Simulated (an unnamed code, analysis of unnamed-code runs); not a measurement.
**SrAl2S4 (Cccm): the host for defect calculations**

Aim: the runs on the perfect crystal SrAl2S4 (Cccm) that a defect calculation needs first.

Method: plane-wave PAW DFT, PBEsol; single point of the host's primitive cell on a dense mesh, in the first sound run; inputs show where later runs differ, in the unnamed code.

Most raw output is cut from this account.

## 1. The structure

The structure is orthorhombic, space group Cccm (No. 66). Conventional cell: a = 5.917 Å, b = 10.367 Å, c = 10.415 Å, α = 90.00°, β = 90.00°, γ = 90.00°. Nearest to Sr lie 8 S at 3.07 to 3.11 Å. Al has 4 S at 2.25 to 2.29 Å nearest. Nearest to S lie 2 Al at 2.25 to 2.29 Å and 2 Sr at 3.07 Å. S has 2 Al at 2.27 Å and 2 Sr at 3.11 Å nearest. Farther neighbours and most contacts between anions are not listed.

## 2. Primitive cell on a dense mesh

A dense mesh gives the host's converged energy, against which the supercell's sampling is tested.

Input file dense/input.yaml:

```yaml
crystal:
  lattice:
    - [2.9585428158, -5.1834085452, 0.0]
    - [2.9585428158, 5.1834085452, 0.0]
    - [0.0, 0.0, 10.4147745214]
  atoms:
    - { symbol: Sr, position: [0.5, 0.5, 0.25] }
    - { symbol: Sr, position: [0.5, 0.5, 0.75] }
    - { symbol: Al, position: [0.7627812155, 0.2396273629, 0.0] }
    - { symbol: Al, position: [0.2372187845, 0.7603726371, 0.0] }
    - { symbol: Al, position: [0.7603726371, 0.2372187845, 0.5] }
    - { symbol: Al, position: [0.2396273629, 0.7627812155, 0.5] }
    - { symbol: S, position: [0.3527276936, 0.1821343324, 0.0] }
    - { symbol: S, position: [0.6472723064, 0.8178656676, 0.0] }
    - { symbol: S, position: [0.8178656676, 0.6472723064, 0.5] }
    - { symbol: S, position: [0.1821343324, 0.3527276936, 0.5] }
    - { symbol: S, position: [0.5, 0.0, 0.3348619159] }
    - { symbol: S, position: [0.0, 0.5, 0.1651380841] }
    - { symbol: S, position: [0.5, 0.0, 0.6651380841] }
    - { symbol: S, position: [0.0, 0.5, 0.8348619159] }
basis:
  ecutwfc: 420
  xc_grid: 2
hamiltonian:
  xc: pbesol
kpoints:
  mp_grid: { grid: [6, 6, 3] }
scf:
  occupations: { method: fermi_dirac, width: 0.01 }
  max_iter: 80
```

Command:

```
> dft run input.yaml --threads 4 --pin off --max-ram 7536MiB --backend cpu --events-out ev --progress --plain --runs-dir out
```

Elapsed: 3.3 s, on 4 threads of Intel Xeon 6975P-C (Granite Rapids), shared host; peak memory 0.93 GiB; 12 s of CPU time.

## 3. Self-consistent run

This step: plane-wave PAW DFT, PBEsol; single point of the defect-free supercell, a test of its k-points (unnamed code).

System of this step: SrAl2S4 (Cccm). The cell holds 126 atoms: 18 Sr, 36 Al and 72 S. Cell: a = 17.905 Å, b = 17.905 Å, c = 10.415 Å, α = 90.0°, β = 90.0°, γ = 120.6°.

Input file pristine.sampling/input.yaml:

```yaml
crystal:
  lattice:
    - [8.8756284473, -15.5502256356, 0.0]
    - [8.8756284473, 15.5502256356, 0.0]
    - [0.0, 0.0, 10.4147745214]
  atoms:
    - { symbol: Sr, position: [0.1666666667, 0.1666666667, 0.25] }
    - { symbol: Sr, position: [0.1666666667, 0.1666666667, 0.75] }
    - { symbol: Al, position: [0.2542604052, 0.0798757876, 0.0] }
    - { symbol: Al, position: [0.0790729282, 0.2534575457, 0.0] }
    - { symbol: Al, position: [0.2534575457, 0.0790729282, 0.5] }
    - { symbol: Al, position: [0.0798757876, 0.2542604052, 0.5] }
    - { symbol: S, position: [0.1175758979, 0.0607114441, 0.0] }
    - { symbol: S, position: [0.2157574355, 0.2726218892, 0.0] }
    - { symbol: S, position: [0.2726218892, 0.2157574355, 0.5] }
    - { symbol: S, position: [0.0607114441, 0.1175758979, 0.5] }
    - { symbol: S, position: [0.1666666667, 0.0, 0.3348619159] }
    - { symbol: S, position: [0.0, 0.1666666667, 0.1651380841] }
    - { symbol: S, position: [0.1666666667, 0.0, 0.6651380841] }
    - { symbol: S, position: [0.0, 0.1666666667, 0.8348619159] }
    - { symbol: Sr, position: [0.1666666667, 0.5, 0.25] }
    - { symbol: Sr, position: [0.1666666667, 0.5, 0.75] }
    - { symbol: Al, position: [0.2542604052, 0.413209121, 0.0] }
    - { symbol: Al, position: [0.0790729282, 0.586790879, 0.0] }
    - { symbol: Al, position: [0.2534575457, 0.4124062615, 0.5] }
    - { symbol: Al, position: [0.0798757876, 0.5875937385, 0.5] }
    - { symbol: S, position: [0.1175758979, 0.3940447775, 0.0] }
    - { symbol: S, position: [0.2157574355, 0.6059552225, 0.0] }
    - { symbol: S, position: [0.2726218892, 0.5490907688, 0.5] }
    - { symbol: S, position: [0.0607114441, 0.4509092312, 0.5] }
    - { symbol: S, position: [0.1666666667, 0.3333333333, 0.3348619159] }
    - { symbol: S, position: [0.0, 0.5, 0.1651380841] }
    - { symbol: S, position: [0.1666666667, 0.3333333333, 0.6651380841] }
    - { symbol: S, position: [0.0, 0.5, 0.8348619159] }
    - { symbol: Sr, position: [0.1666666667, 0.8333333333, 0.25] }
    - { symbol: Sr, position: [0.1666666667, 0.8333333333, 0.75] }
[... 90 atom lines left out ...]
    - { symbol: S, position: [0.9392885559, 0.8824241021, 0.5] }
    - { symbol: S, position: [0.7273781108, 0.7842425645, 0.5] }
    - { symbol: S, position: [0.8333333333, 0.6666666667, 0.3348619159] }
    - { symbol: S, position: [0.6666666667, 0.8333333333, 0.1651380841] }
    - { symbol: S, position: [0.8333333333, 0.6666666667, 0.6651380841] }
    - { symbol: S, position: [0.6666666667, 0.8333333333, 0.8348619159] }
basis:
  ecutwfc: 420
  xc_grid: 2
hamiltonian:
  xc: pbesol
kpoints:
  mp_grid: { grid: [1, 1, 1] }
scf:
  occupations: { method: fermi_dirac, width: 0.01 }
  max_iter: 80
```

The job ended after 13 s (4 threads; peak memory 3.7 GiB; 46 s of CPU time).

This step gave:

```yaml
energy_over_dense_mesh: 0.01201 eV/atom
```

## 4. Defect free supercell relaxed from its symmetric sites

This cell, the one that will hold the defects, is built from the relaxed host. Its coarser k-points can move the atoms a little, so it is relaxed from the symmetric sites, as the reference for the test of stability.

This step: plane-wave PAW DFT, PBEsol; relaxation of the defect-free supercell from its symmetric sites (unnamed code).

pristine.symmetric/input.yaml, as its differences from pristine.sampling/input.yaml of step 3:

```diff
@@ -53 +53,12 @@
   max_iter: 80
+output:
+  forces: true
+relax:
+  f_tol: 0.01
+  max_steps: 60
+  escape_saddle: false
+checkpoint:
+  write: "../pristine.symmetric.run"
+  compress: false
+  write_wavefunctions: false
+  write_every: 100000
```

Elapsed: 43 s, on 4 threads; peak memory 3.7 GiB; 2.6 min of CPU time.

The steps of the relaxation:

```tsv
step	energy less that of the first step (eV)	largest force component (eV/Å)
1	0.0000	0.0746
2	-0.0049	0.0442
3	-0.0094	0.0170
4	-0.0096	0.0054
```

The run keeps the 72 symmetry operations that it works with, so distortions that break them were not tested.

First to last step the energy falls by 0.010 eV; the largest move, 0.006 Å, is that of S35 and 35 other atoms alike.

## 5. Defect free supercell relaxed from displaced atoms

This step: plane-wave PAW DFT, PBEsol; relaxation of the defect-free supercell from random displacements, a test of the host's stability (unnamed code).

pristine.rattled/input.yaml, as its differences from pristine.symmetric/input.yaml of step 4:

```diff
@@ -57,6 +57,6 @@
   f_tol: 0.01
-  max_steps: 60
-  escape_saddle: false
+  max_steps: 120
+  random_displacement: { amplitude: 0.08, seed: 57 }
 checkpoint:
-  write: "../pristine.symmetric.run"
+  write: "../pristine.rattled.run"
   compress: false
```

Run time: 60 s. Hardware: 4 threads; peak memory 3.8 GiB.

The steps of the relaxation:

```tsv
step	energy less that of the first step (eV)	largest force component (eV/Å)
1	0.0000	2.1749
2	-3.1131	1.0230
3	-3.8502	0.0297
4	-3.8502	0.0297
5	-3.8532	0.0018
```

The relaxation ends 31 meV an atom lower than the displaced start, with a largest force component of 0.0018 eV/Å.

## 6. Outcome

```
supercell relaxed in its symmetry less the displaced and relaxed one : 0.000 eV
energy an atom at the zone centre alone less that on the dense mesh  : 0.012 eV
```

What this shows: Step 5: The energy fell by 3.853 eV from the randomly displaced start; against the sites as typed, S50 ends farthest off, by 0.01 Å, once the mean shift is taken out. The displaced cell ends within 0.01 eV of the symmetric one relaxed in its symmetry, so no lower structure shows in this supercell. All at zero temperature.

[Logs are printed without paths, hosts, clocks, repeated set-up lines and the standing remarks that a program may print on its own settings, such as how far it seeks lower states.]

[Hosts, paths, dates, database ids (printed as entryN), source tags and the programs' standing remarks are cut or masked in the printed files.]

[Runs of the host that timed out are not shown.]

[For some hosts the program warned that the k-mesh of the response run may be too coarse for force constants and the static dielectric constant; such warnings are not always shown.]
